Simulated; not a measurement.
# Ni3Sn2S2: which magnetic order is lowest

Aim: find out whether Ni3Sn2S2 carries moments, and which collinear order costs least.

Main program and level: unnamed code; PBEsol; plane-wave spin-polarised DFT, collinear, default PAW files, self-consistent single point.

## Step 1: Set-up

It takes space group R-3m (No. 166, trigonal). Conventional cell: a = 5.459 Å, b = 5.459 Å, c = 13.169 Å, α = 90.00°, β = 90.00°, γ = 120.00°. Nearest to Ni lie 2 S at 2.22 Å. Nearest to Sn lie 6 Ni at 2.70 Å and 6 S at 3.22 Å. Nearest to Sn lie 6 Ni at 2.73 Å and 2 S at 2.83 Å. Nearest to S lie 3 Ni at 2.22 Å and 4 Sn at 2.83 to 3.22 Å. Farther neighbours and most contacts between anions are not listed.

## Step 2: Run 1 (ferro +++)

The first start has every moment pointing the same way.

Input file input.yaml:

```yaml
crystal:
  lattice:
    - [2.72972395, 1.5760068573, 4.3895359142]
    - [-2.72972395, 1.5760068573, 4.3895359142]
    - [0.0, -3.1520137147, 4.3895359142]
  atoms:
    - { symbol: Ni, position: [0.0, 0.5, 0.5], spin: 1.0 }
    - { symbol: Ni, position: [0.5, 0.0, 0.5], spin: 1.0 }
    - { symbol: Ni, position: [0.5, 0.5, 0.0], spin: 1.0 }
    - { symbol: Sn, position: [0.5, 0.5, 0.5] }
    - { symbol: Sn, position: [0.0, 0.0, 0.0] }
    - { symbol: S, position: [0.215, 0.215, 0.215] }
    - { symbol: S, position: [0.785, 0.785, 0.785] }
magnetization:
  spin_polarized: true
kpoints:
  mp_grid: { grid: [8, 8, 8] }
hamiltonian:
  xc: pbesol
scf:
  occupations: { method: fermi_dirac, width: 0.1 }
  lower_state_search: "off"
checkpoint:
  write: ground.run
  compress: false
  write_wavefunctions: false
  write_every: 100000
```

On the command line:

```
> dft run input.yaml --threads 4 --pin off --max-ram 15360MiB --backend cpu --events-out ev --progress --plain --runs-dir out
```

Numbers of over 12 decimals in the logs are rounded to 6 here.

The program printed:

```text
Engine: dft, aarch64-unknown-linux-gnu
Pseudopotentials: kind: paw
Pseudopotential: Ni, paw, valence charge 18, recommended cutoff 420 eV (normal), Ni.paw
Pseudopotential: Sn, paw, valence charge 14, recommended cutoff 420 eV (normal), Sn.paw
Pseudopotential: S, paw, valence charge 6, recommended cutoff 420 eV (normal), S.paw
Functional definition: PBEsol
  exchange = pbesol_x
  correlation = pbesol_c
Crystal: 7 atoms, lattice volume = 113.304 Å³
Basis set: ecut = 420 eV, 2193 PW (Γ)
Bands: 59, of which v1, the nominal top of the filled ones, is band 47 counted from 1 (46 counted from 0)
Symmetry: 12 space group operations
Space group: R-3m (ITA 166), of the structure as read, at distance tolerance 4.8e-5 Å
Magnetic group: BNS 166.97 (UNI 1327), of the structure as read, at distance tolerance 4.8e-5 Å
k-points: 65 of 512
Non-local potential: Ni, projectors of the file, l = 0: 3, l = 1: 2, l = 2: 3, l = 3: 1
Non-local potential: Sn, projectors of the file, l = 0: 2, l = 1: 2, l = 2: 2, l = 3: 2
Non-local potential: S, projectors of the file, l = 0: 2, l = 1: 2, l = 2: 2
PAW form: soft (Blöchl's): semilocal exchange-correlation on the pseudo side does not see the compensation charge
PAW frozen core: Ni, regenerated for the run's functional, and the local potential with it (the file was generated under x = pbe(κ = 0.804, μ = 0.219515), c = pbe(β = 0.066725))
PAW frozen core: Sn, regenerated for the run's functional, and the local potential with it (the file was generated under x = pbe(κ = 0.804, μ = 0.219515), c = pbe(β = 0.066725))
PAW frozen core: S, regenerated for the run's functional, and the local potential with it (the file was generated under x = pbe(κ = 0.804, μ = 0.219515), c = pbe(β = 0.066725))
PAW one-centre angular grid: Ni, 590 points (default); XC on 64 Gauss nodes
PAW one-centre angular grid: Sn, 590 points (default); XC on 64 Gauss nodes
PAW one-centre angular grid: S, 110 points (default); XC on 64 Gauss nodes
Initial density: superposition of atomic densities (chi_scale 0.1, normalization cell, long waves kept (reshape's long-wave potential 0.01 eV rms))
Starting moments: Σ|m| = 3 μB on 3 of 7 sites
Initial wavefunctions: pseudopotential atomic-orbital guess
Functional: x = pbesol(κ = 0.804, μ = 0.123457), c = pbesol(β = 0.046)
SCF iter   1: F=—  HF=-31095.685550 eV  |F-HF|=—  |Δ(HF+E_count)|=         —  Δρ=1.76e-1 (↑5.32e-2 ↓1.76e-1)  dr2=5.73e1  dr2_m=4.23e0  M=0.315 μB ∫|m|=0.453 μB  β_m=0.30  ethr=3.10e-3  ⟨swp⟩=7.4  Hψ=30767  notcnv=0  defer=98
preconditioner: auto → Kerker (q_TF=auto, 2.645 Å⁻¹)  [metal: Δε(μ)=0.005 eV  Ē_g=13.966 eV  σ=0.100 eV  W_gap=0.01  n_scr=26 (ndim 8)  ℏωp=29.2 eV  f_vac=0.000  D(μ)=2.33/eV (n_scr^D=14)]
spin=Collinear: Kerker preconditioning applied to the charge; magnetization (m = ρ↑ − ρ↓) channel mixes plain (no charge-response kernel on spin).
SCF iter   2: F=—  HF=-31089.363479 eV  |F-HF|=—  |Δ(HF+E_count)|=    6.32e0  Δρ=5.66e-2 (↑5.66e-2 ↓3.36e-2)  dr2=4.22e0  dr2_m=1.33e0  M=0.596 μB ∫|m|=0.805 μB  β_m=0.30  ethr=3.10e-3  ⟨swp⟩=3.7  Hψ=17438  notcnv=0  defer=506
SCF iter   3: F=—  HF=-31088.448327 eV  |F-HF|=—  |Δ(HF+E_count)|=   9.15e-1  Δρ=4.59e-2 (↑2.37e-2 ↓4.59e-2)  dr2=4.85e0  dr2_m=9.48e-1  M=0.429 μB ∫|m|=0.612 μB  β_m=0.30  ethr=3.10e-3  ⟨swp⟩=2.2  Hψ=12095  notcnv=0  defer=467
SCF iter   4: F=—  HF=-31087.679945 eV  |F-HF|=—  |Δ(HF+E_count)|=   7.68e-1  Δρ=4.97e-2 (↑4.97e-2 ↓2.28e-2)  dr2=4.51e0  dr2_m=2.18e-1  M=0.665 μB ∫|m|=0.863 μB  β_m=0.30  ethr=3.10e-3  ⟨swp⟩=3.2  Hψ=12716  notcnv=0  defer=465
SCF iter   5: F=—  HF=-31087.383083 eV  |F-HF|=—  |Δ(HF+E_count)|=   2.97e-1  Δρ=2.05e-2 (↑1.43e-2 ↓2.05e-2)  dr2=1.95e-1  dr2_m=3.02e-1  M=0.438 μB ∫|m|=0.610 μB  β_m=0.30  ethr=3.10e-3  ⟨swp⟩=2.6  Hψ=10030  notcnv=0  defer=344
SCF iter   6: F=—  HF=-31087.372378 eV  |F-HF|=—  |Δ(HF+E_count)|=   1.07e-2  Δρ=2.11e-2 (↑2.11e-2 ↓3.96e-3)  dr2=4.30e-1  dr2_m=1.45e-1  M=0.453 μB ∫|m|=0.610 μB  β_m=0.30  ethr=2.07e-4  ⟨swp⟩=2.3  Hψ=11556  notcnv=0  defer=345
SCF iter   7: F=—  HF=-31087.334074 eV  |F-HF|=—  |Δ(HF+E_count)|=   3.83e-2  Δρ=1.19e-2 (↑1.06e-2 ↓1.19e-2)  dr2=6.20e-3  dr2_m=1.29e-1  M=0.364 μB ∫|m|=0.504 μB  β_m=0.30  ethr=2.07e-4  ⟨swp⟩=2.0  Hψ=9795  notcnv=0  defer=368
SCF iter   8: F=—  HF=-31087.356502 eV  |F-HF|=—  |Δ(HF+E_count)|=   2.24e-2  Δρ=9.70e-3 (↑9.70e-3 ↓9.07e-3)  dr2=2.84e-3  dr2_m=9.12e-2  M=0.319 μB ∫|m|=0.444 μB  β_m=0.30  ethr=6.60e-6  ⟨swp⟩=2.0  Hψ=14324  notcnv=0  defer=368
Mixer restart at iter 8: flushing history
spin-set hold released at iteration 8 (site moments contracting): the magnetisation degrees of freedom join the quasi-Newton model from the next iteration; the mixer history was flushed
SCF iter   9: F=—  HF=-31087.362287 eV  |F-HF|=—  |Δ(HF+E_count)|=   5.79e-3  Δρ=9.80e-3 (↑6.42e-3 ↓9.80e-3)  dr2=8.00e-3  dr2_m=6.80e-2  M=0.275 μB ∫|m|=0.385 μB  β_m=0.65  ethr=3.02e-6  ⟨swp⟩=2.0  Hψ=11215  notcnv=0  defer=368
SCF iter  10: F=—  HF=-31087.380994 eV  |F-HF|=—  |Δ(HF+E_count)|=   1.87e-2  Δρ=9.36e-3 (↑9.36e-3 ↓9.00e-4)  dr2=7.21e-2  dr2_m=2.21e-2  M=0.191 μB ∫|m|=0.267 μB  β_m=0.69  ethr=3.02e-6  ⟨swp⟩=2.5  Hψ=14927  notcnv=0  defer=368
SCF iter  11: F=—  HF=-31087.378001 eV  |F-HF|=—  |Δ(HF+E_count)|=   2.99e-3  Δρ=2.40e-3 (↑2.40e-3 ↓9.86e-4)  dr2=7.87e-3  dr2_m=7.25e-4  M=0.045 μB ∫|m|=0.069 μB  β_m=0.87  ethr=3.02e-6  ⟨swp⟩=2.4  Hψ=13732  notcnv=0  defer=368
SCF iter  12: F=—  HF=-31087.378180 eV  |F-HF|=—  |Δ(HF+E_count)|=   1.79e-4  Δρ=8.85e-4 (↑8.85e-4 ↓7.50e-4)  dr2=2.12e-3  dr2_m=1.14e-5  M=0.006 μB ∫|m|=0.010 μB  β_m=0.81  ethr=3.02e-6  ⟨swp⟩=1.5  Hψ=8838  notcnv=0  defer=369
SCF iter  13: F=—  HF=-31087.377945 eV  |F-HF|=—  |Δ(HF+E_count)|=   2.35e-4  Δρ=1.98e-4 (↑1.98e-4 ↓1.50e-4)  dr2=9.60e-5  dr2_m=1.55e-6  M=0.000 μB ∫|m|=0.001 μB  β_m=0.90  ethr=2.26e-6  ⟨swp⟩=2.0  Hψ=9044  notcnv=0  defer=369
SCF iter  14: F=—  HF=-31087.377945 eV  |F-HF|=—  |Δ(HF+E_count)|=   6.17e-7  Δρ=9.71e-5 (↑4.62e-5 ↓9.71e-5)  dr2=1.74e-5  dr2_m=1.07e-6  M=0.002 μB ∫|m|=0.003 μB  β_m=0.92  ethr=1.02e-7  ⟨swp⟩=1.1  Hψ=7488  notcnv=0  defer=371
SCF iter  15: F=—  HF=-31087.377943 eV  |F-HF|=—  |Δ(HF+E_count)|=   1.35e-6  Δρ=9.65e-6 (↑4.26e-6 ↓9.65e-6)  dr2=1.45e-7  dr2_m=1.50e-8  M=0.000 μB ∫|m|=0.000 μB  β_m=0.84  ethr=1.85e-8  ⟨swp⟩=1.5  Hψ=8067  notcnv=0  defer=371
iter 16 did not close the SCF: its close was put off for a magnetic moment that had not settled (scf_convergence_deferred on its scf_iter line)
SCF iter  16: F=-31087.377943 eV  HF=-31087.377943 eV  |F-HF|=7.72e-9  |Δ(HF+E_count)|=   1.52e-8  Δρ=1.83e-6 (↑1.83e-6 ↓1.26e-6)  dr2=9.88e-9  dr2_m=6.65e-10  M=-0.000 μB ∫|m|=0.000 μB  β_m=0.92  ethr=1.06e-10  ⟨swp⟩=3.0  Hψ=18803  notcnv=0
SCF iter  17: F=-31087.377943 eV  HF=-31087.377943 eV  |F-HF|=1.46e-10  |Δ(HF+E_count)|=   1.18e-9  Δρ=2.32e-7 (↑2.31e-7 ↓2.32e-7)  dr2=2.33e-10  dr2_m=1.80e-11  M=0.000 μB ∫|m|=0.000 μB  ethr=1.05e-11  ⟨swp⟩=1.4  Hψ=18581  notcnv=0
WARN: the starting moments were not kept: the SCF closed with an absolute magnetisation of 4.8e-6 μB, where they sum to 3 μB in size (3 sites). That is at most 0.1 of that sum. Measured as dr2_m measures the in/out step, that magnetisation stands 1.5e-11 eV from none, at or under the dr2_threshold of 1.0e-7 eV: it is no larger than a step whose dr2_m would equal this threshold. The system may hold no moment; this SCF [...]
SCF 1 converged in 17 iterations: F = -31087.377943 eV  dr2 = 2.33e-10
  greatest PAW one-centre occupation: 1.001 electrons in one spin orbital (limit 2), on the Ni atom at site 2 (counted from 0), in its partial waves of l = 1
SCF converged after 17 iterations
Magnetization: 0.0000 μB (47.0000 up, 47.0000 down)
Absolute magnetization: 0.0000 μB (∫|ρ↑−ρ↓|, with the PAW one-centre terms)
Spin contamination: 0.0000 ħ² per cell (⟨S²⟩ above its minimum at these occupations)
Per-site moments (μB) at R_I (Å): [(1.2541659747591885e-6, 0.914230), (1.2541659746857774e-6, 0.914230), (1.2541659746572934e-6, 0.914230), (-4.30800856256781e-8, 1.114575), (2.4442277034942627e-8, 1.126011), (-1.0873673217217723e-7, 0.914230), (-1.0873673218891106e-7, 0.914230)]
Free energy (F): -31087.377943 eV
Harris-Foulkes:  -31087.377943 eV  (|F-HF|=1.46e-10)
Internal energy: -31087.251909 eV  (E = F + TS)
E sigma→0 (E₀):  -31087.314926 eV
Entropy (-TS):   -0.126034 eV (-18.005 meV/atom)
Fermi energy:    13.147606 eV
--- Per-component energies (eV) ---
  E_band       = -1159.227052
  E_kinetic    = 1444.070158
  E_local      = -15907.039145  (includes V_loc(G=0)·N_el)
  E_nonlocal   = 1919.676258
  E_hartree    = 7197.930409
  E_xc         = -1205.347676
  E_vxc        = -698.252481  (∫ρ·V_xc dr)
  E_paw        = -14096.395815  (= ΣΔE_a)
  E_vpaw       = -2313.544441  (= ΣTr[D̂ρ^β])
  E_aug_tail   = 0.001545  (compensation charges beyond the density's cutoff)
  E_ewald      = -10441.433089
  E_core_change = 1.285445  (= ΣΔE_core)
  E_smearing   = -0.126034  (= −TS)
  E_closure    = 0.000000  (closes the sum)
  Σ components = -31087.377943   (vs F -31087.377943, Δ=0.00e0)
```

The job ended after 22 s (4 threads of Arm Neoverse V1, shared host; peak memory 0.88 GiB).

The site moment vanishes on all atoms.

The run ends non-magnetic by the rule used here (no moment over 0.15 μB; the largest is 0.000).

## Step 3: Run 2 (ferri ++−)

Now an order with opposed moments, at the same cutoff and smearing.

input.yaml, as its differences from that of step 2:

```diff
@@ -8,3 +8,3 @@
     - { symbol: Ni, position: [0.5, 0.0, 0.5], spin: 1.0 }
-    - { symbol: Ni, position: [0.5, 0.5, 0.0], spin: 1.0 }
+    - { symbol: Ni, position: [0.5, 0.5, 0.0], spin: -1.0 }
     - { symbol: Sn, position: [0.5, 0.5, 0.5] }
@@ -27 +27,6 @@
   write_every: 100000
+output:
+  write_density: true
+  write_potential: true
+  elf: true
+  volumetric_format: npy
```

The program printed:

```text
[...]
Crystal: 7 atoms, lattice volume = 113.304 Å³
Basis set: ecut = 420 eV, 2193 PW (Γ)
Bands: 59, of which v1, the nominal top of the filled ones, is band 47 counted from 1 (46 counted from 0)
Symmetry: 4 space group operations
[...]
k-points: 150 of 512
[...]
Starting moments: Σ|m| = 3 μB on 3 of 7 sites
[...]
SCF iter   1: F=—  HF=-31095.691661 eV  |F-HF|=—  |Δ(HF+E_count)|=         —  Δρ=1.47e-1 (↑1.10e-1 ↓1.47e-1)  dr2=5.74e1  dr2_m=4.21e0  M=0.107 μB ∫|m|=0.432 μB  β_m=0.30  ethr=3.10e-3  ⟨swp⟩=6.8  Hψ=69778  notcnv=0  defer=279
[...]
SCF iter  18: F=-31087.377943 eV  HF=-31087.377943 eV  |F-HF|=2.63e-8  |Δ(HF+E_count)|=  6.58e-10  Δρ=2.85e-6 (↑2.85e-6 ↓2.57e-6)  dr2=2.59e-8  dr2_m=9.27e-11  M=0.000 μB ∫|m|=0.000 μB  ethr=1.20e-11  ⟨swp⟩=1.3  Hψ=48720  notcnv=0
[...]
SCF 1 converged in 18 iterations: F = -31087.377943 eV  dr2 = 2.59e-8
[...]
SCF converged after 18 iterations
Magnetization: 0.0000 μB (47.0000 up, 47.0000 down)
Absolute magnetization: 0.0000 μB (∫|ρ↑−ρ↓|, with the PAW one-centre terms)
[...]
Per-site moments (μB) at R_I (Å): [(4.457614592700609e-6, 0.914230), (4.4576145927182e-6, 0.914230), (3.826320825170311e-6, 0.914230), (7.64455739550074e-8, 1.114575), (1.3257323826524049e-8, 1.126011), (4.6726486491974425e-7, 0.914230), (4.672648649294216e-7, 0.914230)]
Free energy (F): -31087.377943 eV
[...]
Internal energy: -31087.251909 eV  (E = F + TS)
E sigma→0 (E₀):  -31087.314926 eV
Entropy (-TS):   -0.126035 eV (-18.005 meV/atom)
Fermi energy:    13.147616 eV
[...]
--- Band table (eV; the first three rows and the last of 300) ---
  k-point 0 ↑: bands = [... 43 lower, 11.7518, 11.7518, 12.4203, 12.6797, 12.7460, 12.7460, 13.2181, 16.2892, ... 8 higher]
  k-point 1 ↑: bands = [... 43 lower, 11.7923, 11.8149, 12.4799, 12.7116, 12.8110, 13.1332, 13.3380, 15.8991, ... 8 higher]
  k-point 2 ↑: bands = [... 43 lower, 11.8075, 11.9314, 12.6591, 12.6803, 13.0538, 13.5331, 14.2198, 15.3458, ... 8 higher]
  k-point 149 ↓: bands = [... 43 lower, 12.4195, 12.7320, 12.7320, 12.8983, 12.8983, 13.9535, 15.7535, 16.2075, ... 8 higher]
```

Elapsed: 66 s, on 4 threads; peak memory 1.5 GiB.

The site moment vanishes on all atoms.

The run ends non-magnetic by the rule used here (no moment over 0.15 μB; the largest is 0.000).

Valence density in the ac plane of the conventional cell at fractional y = 0.000, with atoms of Ni and Sn and S within 0.2 Å of it. It is the smooth field of the valence electrons, not physical close to the nuclei.

Ten steps, logarithmic in the rise over the least value, from '0' (0 e/Å³) to '9' (35 e/Å³), each cell a mean:
```
652102687410146
210000122100012
100000000000000
221000000000012
222000000000122
222100000000122
221110000001122
111221000122111
001211000112110
110000000000001
431000000000123
752000000000147
652000000000146
221000000000012
000110000001100
001221000112110
111221000112111
221100000001122
122100000000122
221000000000122
110000000000011
100000000000000
421001243100023
752112798410147
```
Columns run along a (5.5 Å), rows up along c (13.2 Å), edges of the conventional cell, whose origin can differ from the input's. Atoms in or near the plane, at fractional coordinates: Ni at (0.50, 0.00), Sn at (0.00, 0.50), Sn at (0.00, 0.00), S at (0.00, 0.21), S at (0.00, 0.78).

(Part 1 of 2 ends here.)

[Logs and program files are shortened in this print: banners, set-up blocks, solver, clock and traceback lines can be left out without a mark of their own.]

[Logs are printed without paths, hosts, clocks, repeated set-up lines and the standing remarks that a program may print on its own settings, such as how far it seeks lower states.]

[Hosts, paths, dates, database ids (printed as entryN), source tags and the programs' standing remarks are cut or masked in the printed files.]

[Where a cell is said to come from a database of computed structures, the database is the Materials Project.]
